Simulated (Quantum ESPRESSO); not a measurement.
# How volume moves the moments of CrCuO2, part 2 of 2

How does volume change the magnetic state of CrCuO2?

Quantum ESPRESSO 7.5; PBE with U = 3.5 eV on Cr d and U = 6 eV on Cu d (ortho-atomic projectors); plane waves with GBRV 1.5 PBE potentials, no spin-orbit coupling.

So far, absolute magnetization (μB): step 2 (volume 0.92, ferro ++) 3.11; step 3 (Kohn–Sham states 32, start moments [3.0, -1.0, 0.0, 0.0] μB) 3.11.

## (5) Volume 1.08, ferro ++

pw.in

```
&CONTROL
  calculation = 'scf'
  prefix = 'pwscf'
  outdir = './tmp'
  pseudo_dir = './pseudo'
  disk_io = 'nowf'
  tprnfor = .true.
  tstress = .true.
/
&SYSTEM
  ibrav = 0
  celldm(1) = 8
  nat = 4
  ntyp = 3
  ecutwfc = 40
  ecutrho = 280
  nbnd = 33
  occupations = 'smearing'
  smearing = 'fd'
  degauss = 0.00367493
  nspin = 2
  starting_magnetization(1) = 0.2143
  starting_magnetization(2) = 0.0526
  starting_magnetization(3) = 0
/
&ELECTRONS
  conv_thr = 8d-09
  electron_maxstep = 150
  mixing_beta = 0.3
/
ATOMIC_SPECIES
Cr     51.9961 cr_pbe_v1.5.uspp.F.UPF
Cu     63.5460 cu_pbe_v1.2.uspp.F.UPF
O      15.9990 o_pbe_v1.2.uspp.F.UPF
CELL_PARAMETERS alat
   0.3603076418737    0.2080237140261    1.3814176085858
  -0.3603076418737    0.2080237140261    1.3814176085858
   0.0000000000000   -0.4160474280521    1.3814176085858
ATOMIC_POSITIONS crystal
Cr      0.5000000000    0.5000000000    0.5000000000
Cu      0.0000000000    0.0000000000    0.0000000000
O       0.1079200000    0.1079200000    0.1079200000
O       0.8920800000    0.8920800000    0.8920800000
K_POINTS automatic
8 8 8 0 0 0
HUBBARD {ortho-atomic}
U Cr-3d 3.5000
U Cu-3d 6.0000
```

On the command line:

```console
$ OMP_NUM_THREADS=1 mpirun -n 2 pw.x -nk 2 -in pw.in > pw.out
```

Output:

```text
     [... lines left out ...]
Program PWSCF v.7.5 starts
     [... lines left out ...]
     number of atoms/cell      =            4
     [... lines left out ...]
     number of electrons       =        45.00
     number of Kohn-Sham states=           33
     kinetic-energy cutoff     =      40.0000  Ry
     charge density cutoff     =     280.0000  Ry
     scf convergence threshold =      8.0E-09
     [... lines left out ...]
     12 Sym. Ops., with inversion, found
     [... lines left out ...]
     number of k points=    65  Fermi-Dirac smearing, width (Ry)=  0.0037
     [... lines left out ...]
     iteration # 15     ecut=    40.00 Ry     beta= 0.30
     [... lines left out ...]
     Magnetic moment per site  (integrated on atomic sphere of radius R)
     atom   1 (R=0.199)  charge= 11.0106  magn=  2.5788
     atom   2 (R=0.184)  charge= 16.4231  magn= -0.0044
     atom   3 (R=0.184)  charge=  5.2474  magn= -0.0501
     atom   4 (R=0.184)  charge=  5.2474  magn= -0.0501
     [... lines left out ...]
     Tr[ns(  1)] (up, down, total) =   3.59298  0.51163  4.10461
     [... lines left out ...]
     Tr[ns(  2)] (up, down, total) =   4.76635  4.77407  9.54042
     [... lines left out ...]
     the Fermi energy is    10.4583 ev
!    total energy              =    -643.77303843 Ry
     estimated scf accuracy    <          4.5E-09 Ry
     smearing contrib. (-TS)   =      -0.00000000 Ry
     [... lines left out ...]
     total magnetization       =     3.00 Bohr mag/cell
     absolute magnetization    =     3.26 Bohr mag/cell
     convergence has been achieved in  15 iterations
     [... lines left out ...]
     Total force =     0.020963     Total SCF correction =     0.000004
     [... lines left out ...]
          total   stress  (Ry/bohr**3)                   (kbar)     P=      -32.29
     [... lines left out ...]
```

Run time: 1.7 min. Hardware: 2 MPI ranks of Intel Xeon 6975P-C (Granite Rapids), shared host; peak memory 0.37 GiB.

Numbers from this step:

| Property | Result |
| --- | --- |
| smearing term TS | 2.44e-10 eV |
| pressure | -3.229 GPa |
| magnetization | 3 μB |
| absolute magnetization | 3.257 μB |
| final state | ferromagnetic |
| largest moment | 2.579 μB |

The typed signs were not kept.

## (6) An input with a fault

As a test, an input with a fault in it is run.

Changes to pw.in since step 5:

```diff
@@ -11,3 +11,2 @@
   ibrav = 0
-  celldm(1) = 8
   nat = 4
@@ -27,3 +26,3 @@
   conv_thr = 8d-09
-  electron_maxstep = 150
+  electron_maxstep = 60
   mixing_beta = 0.3
@@ -34,6 +33,6 @@
 O      15.9990 o_pbe_v1.2.uspp.F.UPF
-CELL_PARAMETERS alat
-   0.3603076418737    0.2080237140261    1.3814176085858
-  -0.3603076418737    0.2080237140261    1.3814176085858
-   0.0000000000000   -0.4160474280521    1.3814176085858
+CELL_PARAMETERS angstrom
+   1.4867000000    0.8583466452    5.7000000000
+  -1.4867000000    0.8583466452    5.7000000000
+   0.0000000000   -1.7166932904    5.7000000000
 ATOMIC_POSITIONS crystal
@@ -46,3 +45,2 @@
 HUBBARD {ortho-atomic}
-U Cr-3d 3.5000
-U Cu-3d 6.0000
+U Cr-6f 5.0
```

Output:

```text
     [... lines left out ...]
Program PWSCF v.7.5 starts
     [... lines left out ...]
     Error in routine determine_hubbard_occ (1):
     Mismatch between the requested and available manifolds
 %%%%%%%%%%%%%%%%%%%%%%%%%%%%%%%%%%%%%%%%%%%%%%%%%%%%%%%%%%%%%%%%%%%%%%%%%%%%%%
     stopping ...
```

Run time: 0.8 s. Hardware: 2 MPI ranks; peak memory 0.05 GiB.

The program refused the input before any cycle.

The program's message: “determine_hubbard_occ (1): Mismatch between the requested and available manifolds”

The fault put into the input: a U on a shell that the file lacks.

## (7) The series

The runs not shown differ from these in the moved quantity alone.

States, by row:

```tsv
volume	ferro ++	ferri +-	no spin polarisation
0.92	ferromagnetic	ferromagnetic	non-magnetic
0.96	ferromagnetic	ferromagnetic	non-magnetic
1	ferromagnetic	ferromagnetic	non-magnetic
1.04	ferromagnetic	ferromagnetic	non-magnetic
1.08	ferromagnetic	ferromagnetic	non-magnetic
```

The largest site moment, ferro ++ = ferri +- by volume:

```tsv
volume (factor)	largest site moment, ferro ++ = ferri +- (μB)
0.9200	2.42
0.9600	2.46
1.0000	2.50
1.0400	2.54
1.0800	2.58
```

Energy less that of the parallel start against volume; values in meV a seeded atom:

```tsv
volume (factor)	ferri +-	no spin polarisation
0.9200	-4.3e-6	1681
0.9600	-4.7e-6	1742
1.0000	-4.3e-6	1797
1.0400	-1.5e-5	1848
1.0800	-9.4e-6	1894
```

The energy over the lowest by volume; values in meV an atom:

```tsv
volume (factor)	ferro ++	ferri +-	no spin polarisation
0.9200	122	122	962
0.9600	55.9	55.9	927
1.0000	16.9	16.9	916
1.0400	0	0	924
1.0800	0.930	0.930	948
```

## (8) Outcome

| Quantity | Value |
| --- | --- |
| moment, parallel start | 2.42 to 2.58 μB |
| states met from these starts | ferromagnetic |

In words: The moment of the parallel start goes from 2.42 μB at 0.92 to 2.58 μB at 1.08. The net moment of the cell goes from 3 to 3 μB. The radius of the spheres follows the nearest distance, so part of the change of the site moments is the spheres'. Some or all runs of the second start lost their moments or typed signs, and their energies are those of the state reached. The largest moment of the start ferri +- lies between 2.42 and 2.58 μB.

[Logs and program files are shortened in this print: banners, set-up blocks, solver, clock and traceback lines can be left out without a mark of their own.]

[Logs are printed without paths, hosts, clocks, repeated set-up lines and the standing remarks that a program may print on its own settings, such as how far it seeks lower states.]

[Hosts, paths, dates, database ids (printed as entryN), source tags and the programs' standing remarks are cut or masked in the printed files.]

[Where a cell is said to come from a database of computed structures, the database is the Materials Project.]
